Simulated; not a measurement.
# Formation energy and levels of the substitutional impurity Cd_Al in Al2O3 (R-3c)

Aim: at which Fermi levels does Cd_Al in Al2O3 (R-3c) change its charge? The model is a cell of 80 host atoms with 1 Al taken out and 1 Cd put in.

Calculated with an electronic-structure code; place-levels on PBEsol runs: charge-transition levels and formation energies with image-charge correction and potential alignment at the atomic sites; PAW set soft_1.

The experiments to compare with:

“Multi-petahertz electron interference in Cr:Al2O3 solid-state material” (2018, pmc:5906618) quotes from earlier work for Al2O3, alpha (corundum) (high-purity reference sample): band gap (optical band gap of host from absorption) 8.7 eV [literature value quoted for a high-purity sample; optical absorption edge, temperature …].

This is a report of a sequence of runs, with most program output left out.

## Step 1: Set-up

The cell holds 80 atoms: 31 Al, 1 Cd and 48 O. Cell: a = 10.278 Å, b = 10.278 Å, c = 10.278 Å, α = 55.3°, β = 55.3°, γ = 55.3°. It derives from Al2O3 (space group R-3c). Nearest the centre at fractional (0.426, 0.426, 0.426): Cd2 at 0.00 Å, O49 at 1.86 Å, O20 at 1.86 Å, O26 at 1.86 Å, O47 at 1.97 Å, O25 at 1.97 Å, O18 at 1.97 Å, Al1 at 2.66 Å.

Screening for the image-charge correction: ε∞ = (3.29, 3.29, 3.26), ε0 = (9.66, 9.66, 11.75), from a response run on this crystal (DFPT, PBEsol) at that run's own cell.

The cell's shortest repeat is 9.5 Å.

## Step 2: The runs of each charge state

A transition level is the Fermi level at which two charge states cost the same, so each charge needs its own total energy, at its own relaxed structure.

Random displacements of about 0.05 Å break the site symmetry at the start, so that the relaxation can reach a distorted minimum if there is one. Forces are taken at one point at (¼, ¼, ¼). The cell holds 1 electron more than the neutral one, with a uniform background that keeps it neutral on the whole.

The sampling was tested on the host first: at the k-points planned (1x1x1 shifted 0.25 0.25 0.25) its energy lies 0.004 eV an atom from the dense-mesh value, under the bound of 0.02 eV set for this test; that bounds the host's error, not the defect's.

One state's input; the others differ in charge, spin, start and seed, and in occupations where the table says so.

qm1.relax/input.yaml reads:

```yaml
crystal:
  lattice:
    - [4.77330533, 2.75586912, 8.67524507]
    - [-4.77330533, 2.75586912, 8.67524507]
    - [0.0, -5.51173823, 8.67524507]
  atoms:
    - { symbol: Al, position: [0.3239766, 0.3239766, 0.3239766] }
    - { symbol: Cd, position: [0.4260234, 0.4260234, 0.4260234] }
[... 8 atom lines left out ...]
    - { symbol: Al, position: [0.3239766, 0.3239766, 0.8239766] }
[... 4 atom lines left out ...]
    - { symbol: O, position: [0.47208415, 0.125, 0.77791585] }
[... 1 atom line left out ...]
    - { symbol: O, position: [0.375, 0.22208415, 0.52791585] }
[... 1 atom line left out ...]
    - { symbol: O, position: [0.27791585, 0.47208415, 0.625] }
    - { symbol: Al, position: [0.3239766, 0.8239766, 0.3239766] }
[... 3 atom lines left out ...]
    - { symbol: O, position: [0.22208415, 0.52791585, 0.375] }
    - { symbol: O, position: [0.47208415, 0.625, 0.27791585] }
[... 2 atom lines left out ...]
    - { symbol: O, position: [0.125, 0.77791585, 0.47208415] }
[... 3 atom lines left out ...]
    - { symbol: Al, position: [0.0739766, 0.5739766, 0.5739766] }
[... 4 atom lines left out ...]
    - { symbol: O, position: [0.375, 0.72208415, 0.52791585] }
[... 2 atom lines left out ...]
    - { symbol: Al, position: [0.8239766, 0.3239766, 0.3239766] }
[... 5 atom lines left out ...]
    - { symbol: O, position: [0.52791585, 0.375, 0.22208415] }
[... 1 atom line left out ...]
    - { symbol: O, position: [0.625, 0.27791585, 0.47208415] }
    - { symbol: O, position: [0.77791585, 0.47208415, 0.125] }
[... 2 atom lines left out ...]
    - { symbol: Al, position: [0.5739766, 0.0739766, 0.5739766] }
[... 3 atom lines left out ...]
    - { symbol: O, position: [0.52791585, 0.375, 0.72208415] }
[... 5 atom lines left out ...]
    - { symbol: Al, position: [0.5739766, 0.5739766, 0.0739766] }
[... 1 atom line left out ...]
    - { symbol: O, position: [0.72208415, 0.52791585, 0.375] }
[... 14 atom lines left out ...]
    - { symbol: O, position: [0.77791585, 0.97208415, 0.625] }
  host:
    repeats: [2, 2, 2]
    atoms:
      - { symbol: Al, position: [0.6479532, 0.6479532, 0.6479532] }
      - { symbol: Al, position: [0.8520468, 0.8520468, 0.8520468] }
      # ... 8 more atoms of the perfect host
total_charge: -1
basis:
  ecutwfc: 420
  xc_grid: 2
hamiltonian:
  xc: pbesol
  pseudopotentials: { kind: paw, paw: { folder: soft_1 }, xc_functional: pbe }
kpoints:
  mp_grid: { grid: [1, 1, 1], shift: [0.25, 0.25, 0.25] }
scf:
  occupations: { method: fixed }
  max_iter: 100
output:
  forces: true
  charged_corrections:
    epsilon: [3.29, 3.29, 3.26]
    static_epsilon: [9.66, 9.66, 11.75]
    defect_position: [0.426023, 0.426023, 0.426023]
relax:
  f_tol: 0.02
  max_steps: 80
  random_displacement: { amplitude: 0.05, seed: 3971 }
checkpoint:
  write: "../qm1.relax.run"
  compress: false
  write_wavefunctions: true
  write_every: 100000
```

Command:

```console
dft run input.yaml --threads 4 --pin off --max-ram 7536MiB --backend cpu --events-out ev --progress --plain --runs-dir out
```

Defect states can disperse in a cell of this size, so the energy is taken again at a 2×2×2 shifted mesh, on the relaxed structure.

The run of this state that the levels use, under PBEsol:

qm1.point/input.yaml reads:

```yaml
crystal:
  checkpoint: "../qm1.relax.run"
  host: checkpoint
total_charge: -1
basis:
  ecutwfc: 420
  xc_grid: 2
hamiltonian:
  xc: pbesol
  pseudopotentials: { kind: paw, paw: { folder: soft_1 }, xc_functional: pbe }
kpoints:
  mp_grid: { grid: [2, 2, 2], shift: [0.5, 0.5, 0.5] }
scf:
  occupations: { method: fermi_dirac, width: 0.01 }
  max_iter: 100
output:
  forces: true
  eigenvalues: true
  charged_corrections:
    epsilon: [3.29, 3.29, 3.26]
    static_epsilon: [9.66, 9.66, 11.75]
    defect_position: [0.426023, 0.426023, 0.426023]
  eigenstates: { localisation: true }
  populations: true
  band_densities: [{ bands: [v1, v1] }, { bands: [c1, c1] }]
  write_density: true
  write_potential: true
  volumetric_format: npy
checkpoint:
  read: "../qm1.relax.run"
  write: "../qm1.point.run"
  compress: false
  write_wavefunctions: false
  write_every: 100000
```

Relaxations under PBEsol at one point at (¼, ¼, ¼); times on 4 threads of Arm Neoverse V1, shared host:

| charge | moment (μB) | occupations | outcome | steps | largest displacement against the far atoms (Å) | time |
| --- | --- | --- | --- | --- | --- | --- |
| −1 | 0 | fixed | converged | 6 | 0.30 | 85 s |
| 0 | 1 | fixed | converged | 6 | 0.26 | 2.5 min |
| +1 | 0 | fixed | converged | 6 | 0.24 | 66 s |
| +1 | 2 | fixed | converged | 5 | 0.23 | 1.8 min |

Single points under PBEsol at a 2×2×2 shifted mesh; times on 4 threads of Arm Neoverse V1, shared host:

| charge | moment (μB) | occupations | outcome | time |
| --- | --- | --- | --- | --- |
| −1 | 0 | fermi-dirac | converged | 71 s |
| 0 | 1 | fermi-dirac | converged | 2.8 min |
| +1 | 0 | fermi-dirac | converged | 68 s |
| +1 | 2 | fermi-dirac | converged | 2.8 min |

Distances (Å) from Cd2 to the nearest atoms after relaxation with PBEsol:

| charge | moment (μB) | 1. | 2. | 3. | 4. | 5. | 6. |
| --- | --- | --- | --- | --- | --- | --- | --- |
| −1 | 0 | O 2.04 | O 2.04 | O 2.04 | O 2.32 | O 2.32 | O 2.32 |
| 0 | 1 | O 2.05 | O 2.05 | O 2.05 | O 2.24 | O 2.24 | O 2.24 |
| +1 | 0 | O 2.05 | O 2.05 | O 2.05 | O 2.19 | O 2.19 | O 2.19 |
| +1 | 2 | O 2.04 | O 2.04 | O 2.04 | O 2.18 | O 2.18 | O 2.18 |

## Step 3: Levels against the band edges, PBEsol

A charged cell interacts with its images and the background, and its potential has another zero than the host's. place-levels removes the first by a point-charge model, screened by the static dielectric constant since the ions have relaxed around the charge, and the second by comparing potentials at atoms far from the defect.

The host is a run of the defect-free crystal in the same cutoffs, grids and k-points, so that basis and sampling errors cancel in part in the differences. The host is run in a cell of 10 atoms on a matching mesh. Its band edges are searched through the zone by a band path, so the gap is smaller than, or equal to, that on the mesh. Chemical potentials are energies per atom of Al (fcc) and Cd (hcp), run with the same functional and cutoff.

levels.point.yaml reads:

```yaml
host:
  run: host.point.run
states: [qm1.point.run, q0_M1.point.run, qp1.point.run, qp1_M2.point.run]
geometry_from:
  qm1.point.run: qm1.relax.run
  q0_M1.point.run: q0_M1.relax.run
  qp1.point.run: qp1.relax.run
  qp1_M2.point.run: qp1_M2.relax.run
  host.point.run: host.relax.run
chemical_potentials:
  Al:
    energy: -524.554572
    dataset: <sha256 of the dataset>
  Cd:
    energy: -8184.132561
    dataset: "<sha256 of the dataset>"
epsilon: [3.29, 3.29, 3.26]
static_epsilon: [9.66, 9.66, 11.75]
vertical:
  - { from: qm1.point.run, to: qm1.point_neutral.run }
  - { from: qp1.point.run, to: qp1.point_neutral.run }
  - { from: qp1_M2.point.run, to: qp1_M2.point_neutral.run }
```

Command:

```console
dft place-levels levels.point.yaml -- --threads 4 --pin off --max-ram 7536MiB
```

The job ended after 0.5 s (4 threads of Arm Neoverse V1, shared host).

Levels between the charges placed, in eV above the valence top:

|  | gap (eV) | (+1/0) | (0/−1) |
| --- | --- | --- | --- |
| PBEsol | 6.04 | 0.34 | 0.95 |

Corrections by state:

| charge | moment (μB) | image terms and alignment (eV) | band filling (eV) | ε used | over the lowest of its charge, as the program ranks them, band filling apart (eV) |
| --- | --- | --- | --- | --- | --- |
| +1 | 2.0 | 0.496 | - | principal values (9.66, 9.66, 11.75) | 0.000 |
| 0 | 1.0 | 0.000 | - | - | 0.000 |
| −1 | 0.0 | -0.064 | - | principal values (9.66, 9.66, 11.75) | 0.000 |
| +1 | 0.0 | 0.486 | - | principal values (9.66, 9.66, 11.75) | 0.151 |

The charged structures listed were also run neutral, and place-levels reads from each pair, by the potential or the spins, how wide the charge is by which they differ; that can be the carrier of either run.

| charge | rms radius (Å) | spread where it is widest against the cell (Å) | wide from (Å) | reading |
| --- | --- | --- | --- | --- |
| +1 | 3.0 | 1.71 | 1.36 | wide |
| −1 | 3.1 | 1.78 | 1.36 | wide |

The neutral runs of these pairs need not share the spin of the lowest neutral state, and very wide values only mean spread over the cell.

From the program's caveats on the states, each cut to its opening words:

- charge +1 (2 μB): it parts from the run at its places by a charge that spreads by about 1.7 Å along one vector (1.4 Å or more is wide), by its potential at epsilon [3.29, 3.29, [...]
- charge 0 (1 μB): its alignment with the host at atomic sites is doubtful: the mean over the far sites moves by -0.0558 eV from their farther parts to their nearer, more than [...]
- charge 0 (1 μB): its displacements don't fall off away from the defect: farther atoms stand 0.011 Å off the host's places
- charge −1: it parts from the run at its places by a charge that spreads by about 1.8 Å along one vector (1.4 Å or more is wide), by its potential at epsilon [3.29, 3.29, [...]
- charge −1: its alignment with the host at atomic sites is doubtful: the mean over the far sites moves by -0.0719 eV from their farther parts to their nearer, more than [...]
- charge −1: its displacements don't fall off away from the defect: farther atoms stand 0.013 Å off the host's places
- charge +1: it parts from the run at its places by a charge that spreads by about 1.7 Å along one vector (1.4 Å or more is wide), by the spins about the atoms, where the [...]

The host's formation energy from the elements is -3.093 eV per atom; it sets how far the chemical potentials can move.

Limit set by the element alone; other compounds of these elements are not counted. Chemical potentials from the elements' reference states: Al 0.00 eV, O -5.15 eV, Cd 0.00 eV. Formation energy by charge state (Al-rich; gap 6.04 eV):

| charge | at valence top (eV) | at conduction bottom (eV) | correction included (eV) |
| --- | --- | --- | --- |
| +1 | 7.73 | 13.77 | 0.50 |
| 0 | 8.07 | 8.07 | 0.00 |
| −1 | 9.03 | 2.99 | -0.06 |

Fermi level (eV), lowest formation energy (eV) and a bar from the least value:
```
     0.00       7.73 ############################
     0.55       8.07 ##############################
     1.10       7.93 #############################
     1.65       7.38 ##########################
     2.19       6.84 #######################
     2.74       6.29 ###################
     3.30       5.73 ################
     3.84       5.18 #############
     4.39       4.64 ##########
     4.94       4.09 ######
     5.49       3.54 ###
     6.04       2.99
```

Limit set by the element alone; other compounds of these elements are not counted. Chemical potentials from the elements' reference states: O 0.00 eV, Al -7.73 eV, Cd 0.00 eV. Formation energies (O-rich), with the Fermi level at the valence top and at the conduction bottom (gap 6.04 eV):

| charge | at valence top (eV) | at conduction bottom (eV) | correction included (eV) |
| --- | --- | --- | --- |
| +1 | 0.00 | 6.04 | 0.50 |
| 0 | 0.34 | 0.34 | 0.00 |
| −1 | 1.30 | -4.74 | -0.06 |

(Fermi level (eV), lowest formation energy (eV)): (0.00, 0.00), (0.55, 0.34), (1.10, 0.20), (1.65, -0.35), (2.19, -0.90), (2.74, -1.45), (3.30, -2.00), (3.84, -2.55), (4.39, -3.10), (4.94, -3.64), (5.49, -4.19), (6.04, -4.74)

## Step 4: Effect of the sampling

The relaxations' own energies give the levels at their sampling, for comparison.

levels.relax_mesh.yaml reads:

```yaml
host:
  run: host.relax.run
states: [qm1.relax.run, q0_M1.relax.run, qp1.relax.run, qp1_M2.relax.run]
chemical_potentials:
  Al:
    energy: -524.554572
    dataset: <sha256 of the dataset>
  Cd:
    energy: -8184.132561
    dataset: "<sha256 of the dataset>"
```

Command:

```console
dft place-levels levels.relax_mesh.yaml -- --threads 4 --pin off --max-ram 7536MiB
```

Elapsed: 0.15 s, on 4 threads.

Levels between neighbouring charges, in eV above the valence top:

|  | gap (eV) | (+1/0) | (0/−1) |
| --- | --- | --- | --- |
| one point at (¼, ¼, ¼) | 6.04 | 0.37 | 0.97 |
| a 2×2×2 shifted mesh | 6.04 | 0.34 | 0.95 |

Going from one point at (¼, ¼, ¼) to a 2×2×2 shifted mesh moves the levels that carry no band-filling term by up to 0.03 eV and formation energies against the elements by up to 0.05 eV.

## Step 5: What came out

```yaml
gap_of_the_host: 6.04 eV (PBEsol)
level_plus_1_over_0: 0.34 eV above the valence top
level_0_minus_1: 0.95 eV above the valence top
lowest_of_the_charges_placed_just_above_the_valence_top_0p02_ev: +1
lowest_of_the_charges_placed_just_below_the_conduction_bottom_0p02_ev: −1
lowest_formation_energy_at_mid_gap_of_the_charges_run_al_rich: 6.01 eV
lowest_formation_energy_at_mid_gap_of_the_charges_run_o_rich: -1.72 eV
```

What this shows: Of the charges placed (−1, 0 and +1), the lowest changes at 0.34 eV (+1/0) and 0.95 eV (0/−1) above the valence top, in a gap of 6.04 eV. (+1/0) lies nearer to a band edge than the share of the finite-size correction in it (0.50 eV), and that correction holds for a localised charge alone. Charges above +1 and below −1 were not placed, so these runs say nothing of levels that involve them. States placed: +1 at 2 μB and 0 μB; 0 at 1 μB; −1 at 0 μB. Other spin states or structures, where not listed, weren't placed. Cd is taken at its element; compounds, which aren't counted here, bound the chemical potentials and would shift these formation energies. Going from one point at (¼, ¼, ¼) to a 2×2×2 shifted mesh moves the levels that carry no band-filling term by up to 0.03 eV and formation energies against the elements by up to 0.05 eV. The program doubts the alignment of potentials for at least one state, a sign that the cell is small. Keep in mind: PBEsol makes the gap too small and tends to spread out bound carriers; where a gas molecule sets a chemical potential or the host's formation energy, its binding is uncorrected; spin–orbit coupling, which can matter with heavy atoms, is left out.

Calculation against experiment:

| quantity | measured | PBEsol |
| --- | --- | --- |
| band gap (least gap of the host; the measured gap is an optical one, which needn't be the least gap) (eV) | 8.7 | 6.04 (-2.66 eV) |

Measured values from pmc:5906618 (2018).

**Verdict.** The band gap is off by -2.66 eV: a clear miss. Local and semilocal functionals usually give gaps below the measured ones. An optical gap can lie under the band gap by the exciton's binding. Zero-point and thermal motion shift the measured gap.

[Logs are printed without paths, hosts, clocks, repeated set-up lines and the standing remarks that a program may print on its own settings, such as how far it seeks lower states.]

[Hosts, paths, dates, database ids (printed as entryN), source tags and the programs' standing remarks are cut or masked in the printed files.]

[Where a table of states has a column of steps, it counts the stored structures, which are thinned; the runs took as many ionic steps or more.]

[A defect's name tells the site on which it was built; relaxed atoms can leave that site.]

[For some hosts the program warned that the k-mesh of the response run may be too coarse for force constants and the static dielectric constant; such warnings are not shown here.]
